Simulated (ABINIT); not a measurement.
Related calculations, starting from BN (P6_3/mmc).

```xyz
4
Lattice="2.5040 0.0000 0.0000 -1.2520 2.1685 0.0000 0.0000 0.0000 6.6612" Properties=species:S:1:pos:R:3 pbc="T T T"
B     0.0000    1.4457    1.6653
B     1.2520    0.7228    4.9959
N     0.0000    1.4457    4.9959
N     1.2520    0.7228    1.6653
```

The cell and positions come from the Crystallography Open Database and are kept as given unless a step says otherwise.

One G0W0 run on PBE (6×6×2 mesh, 206 bands, screening to 244.9 eV, Godby-Needs plasmon pole) corrected all points of the mesh. The rows give the highest filled level at some of them and its correction, each set counted from its own valence top. Program: ABINIT 10.8.3.

```tsv
k point	PBE level (eV)	correction (eV)
(0.167, 0.167, 0.500)	-3.191	-0.441
(0.167, 0.000, 0.500)	-2.215	-0.332
(0.500, 0.000, 0.500)	-0.9137	-0.149
(0.500, 0.000, 0.000)	-0.4363	-0.062
(0.333, 0.333, 0.500)	0	0.000
```

Q: Fit the values against the PBE level by a straight line and predict the withheld point, (0.000, 0.000, 0.500) (PBE level = -1.325). How good is the prediction?

Least squares: the means are x = -1.351 and y = -0.197 eV; Σ(x − x̄)(y − ȳ) = 0.9761 and Σ(x − x̄)² = 6.986, so the slope is 0.1397.

correction: -0.008 +0.1397 x eV, with an r.m.s. residual of 0.012 eV. It predicts -0.193 eV; the run gave -0.264 eV, a miss of −0.071 eV, 16 % of the range of the series. The form is too simple for this series.

A rigid shift has slope zero. Here the highest filled band is stretched by 14.0 %, and over these points the correction spans 0.44 eV.

Limits: not at the basis limit; coarse k mesh.

Wall times in the study that this comes from, which may hold more runs than are used here (ABINIT, PBE, BN, 4 atoms, cutoff 36 Ha), all on 8 MPI ranks of Arm Neoverse V1, shared host:

| run | k-mesh | bands | screening cutoff | frequencies | wall time |
| --- | --- | --- | --- | --- | --- |
| SCF | 9×9×4 | – | – | – | 8.1 s |
| states at fixed density | 6×6×2 | 214 | – | – | 29 s |
| screening | 6×6×2 | 206 | 9 Ha | plasmon pole | 58 s |
| G0W0 self-energy | 6×6×2 | 206 | 9 Ha | plasmon pole | 14 min |

Each time is that of one step. Some steps read the files of earlier runs, which need not all be listed here.

[Paths, hosts, dates, memory and timing lines, banners, echoed tables and standing remarks are left out of the program output.]

[Logs are printed without paths, hosts, clocks, repeated set-up lines and the standing remarks that a program may print on its own settings, such as how far it seeks lower states.]

[Runs of the session that timed out or met a known fault of the program may be left out.]

[Hosts, paths, dates, database ids (printed as entryN), source tags and the programs' standing remarks are cut or masked in the printed files.]

[G0W0 gaps are taken among the corrected bands and points alone; a level outside them can change the order at an edge.]

[Where the unnamed code stands beside ABINIT at settings called matched, ABINIT's density can come from a denser mesh and the files from another edition; pairs whose starting gaps differed by over 0.03 eV were left out, so agreement reads better than it is.]
